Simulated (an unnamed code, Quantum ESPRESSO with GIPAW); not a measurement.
# From a field gradient to a quadrupolar line: 17O in BaH4I2O2

A plane-wave PAW calculation (PBEsol, the unnamed code) gives this electric field gradient, in 10²¹ V/m² and Cartesian axes, at one O site of BaH4I2O2 (atom 7; water; 4 neighbours; site symmetry 1):

```
      8.6983        1.8472        7.3936
      1.8472       -0.7958       -4.6593
      7.3936       -4.6593       -7.9024
```

17O has spin 5/2, Q = -0.02558 barn and |γ|/2π = 5.7742 MHz/T. The cell is the C2/c form of a database entry, atoms relaxed, static and at 0 K, with no spin-orbit coupling beside its heavy atoms. 

**Task.** Find C_Q, η_Q and ν_Q, and the shift and width of the central transition under fast MAS at 11.7 T and 18.8 T.

1. The tensor is symmetric and traceless. Its eigenvalues, ordered by size, are V_xx = 1.2946, V_yy = 11.5142 and V_zz = -12.8087.

2. η_Q = (V_xx − V_yy)/V_zz = 0.798.

3. C_Q = eQV_zz/h. One unit of 10²¹ V/m² with one barn gives 24.18 MHz, so C_Q = 24.18 × −0.02558 × −12.8087 = 7.922 MHz. A spectrum shows its size, not its sign.

4. ν_Q = 3C_Q/[2I(2I−1)] = 1.188 MHz in size, and P_Q = |C_Q|√(1 + η²/3) = 8.723 MHz.

5. The resonances lie at ν0 = 67.56 and 108.56 MHz, so ν_Q/ν0 is 0.018 at most and second order holds. The centre of gravity moves by δ_Q = −(3/40)(P_Q/ν0)² F × 10⁶ ppm, with F = [I(I+1) − 3/4]/[I²(2I−1)²] = 0.08: -100 ppm at 11.7 T and -38.7 ppm at 18.8 T.

6. Summing the second-order term over orientations gives a full width of 227 ppm (15 kHz) and 87.9 ppm (9.5 kHz). In ppm both fall as 1/B²: (11.7/18.8)² = 0.387. The spinning rate must pass the static width for this shape to show cleanly.

Cost of the run (unnamed code, SCF and fields at the nuclei, PBEsol, BaH4I2O2, 18 atoms, k-mesh 3×3×3, cutoff 420 eV): 2.3 s of wall time on 8 threads of Arm Neoverse V2, shared host.

[Banner, clock, file and message-heading lines were taken out of the pw.x and gipaw.x logs.]

[Logs are printed without paths, hosts, clocks, repeated set-up lines and the standing remarks that a program may print on its own settings, such as how far it seeks lower states.]

[Hosts, paths, dates, database ids (printed as entryN), source tags and the programs' standing remarks are cut or masked in the printed files.]

[This study's Quantum ESPRESSO runs used a patched development version (8.0dev).]
